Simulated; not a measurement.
All by the program, PBE, independent particles, without spin-orbit coupling, without spin polarisation; meshes and broadenings differ.

Q: Order these by least direct gap, lowest first.
A. AgI (F-43m), 33.9 Å³ an atom
B. C (Fd-3m), 5.7 Å³ an atom
C. Be2C (Fm-3m), 6.8 Å³ an atom
D. BeSe (F-43m), 16.3 Å³ an atom

A: A (1.34 eV), C (4.14 eV), D (4.69 eV), B (5.59 eV).

For reference: Be2C, least direct gap 4.14 eV, ε∞ = 7.25 along the first axis, strongest peak along the first axis at 7.38 eV; BeSe, least direct gap 4.69 eV, ε∞ = 6.52 along the first axis, strongest peak along the first axis at 6.33 eV; C, least direct gap 5.59 eV, ε∞ = 5.96 along the first axis, strongest peak along the first axis at 11.11 eV; AgI, least direct gap 1.34 eV, ε∞ = 5.76 along the first axis, strongest peak along the first axis at 5.44 eV.

Wall times in the study that this comes from, which may hold more runs than are used here (PBE, cutoff 420 eV), on shared hosts:

| run | formula | atoms | k-mesh | dense mesh | hardware | wall time |
| --- | --- | --- | --- | --- | --- | --- |
| SCF and bands | Be2C | 3 | 9×9×9 | – | 2 threads of Arm Neoverse V1 | 0.82 s |
| SCF and optical response | Be2C | 3 | 9×9×9 | 12×12×12 | 2 threads of Arm Neoverse V1 | 6.7 s |
| SCF and bands | BeSe | 2 | 8×8×8 | – | 4 threads of AMD EPYC (Zen 3) | 4.1 s |
| SCF and optical response | BeSe | 2 | 8×8×8 | 8×8×8 | 4 threads of AMD EPYC (Zen 3) | 11 s |
| SCF and bands | C | 2 | 11×11×11 | – | 4 threads of Intel Xeon at 2.50GHz (Skylake/Cascade Lake) | 0.83 s |
| SCF and optical response | C | 2 | 11×11×11 | 12×12×12 | 4 threads of Intel Xeon at 2.50GHz (Skylake/Cascade Lake) | 3.7 s |
| SCF and bands | AgI | 2 | 6×6×6 | – | 4 threads of Intel Xeon Platinum 8559C (Emerald Rapids) | 1.3 s |
| SCF and optical response | AgI | 2 | 6×6×6 | 8×8×8 | 4 threads of Intel Xeon Platinum 8559C (Emerald Rapids) | 8.6 s |
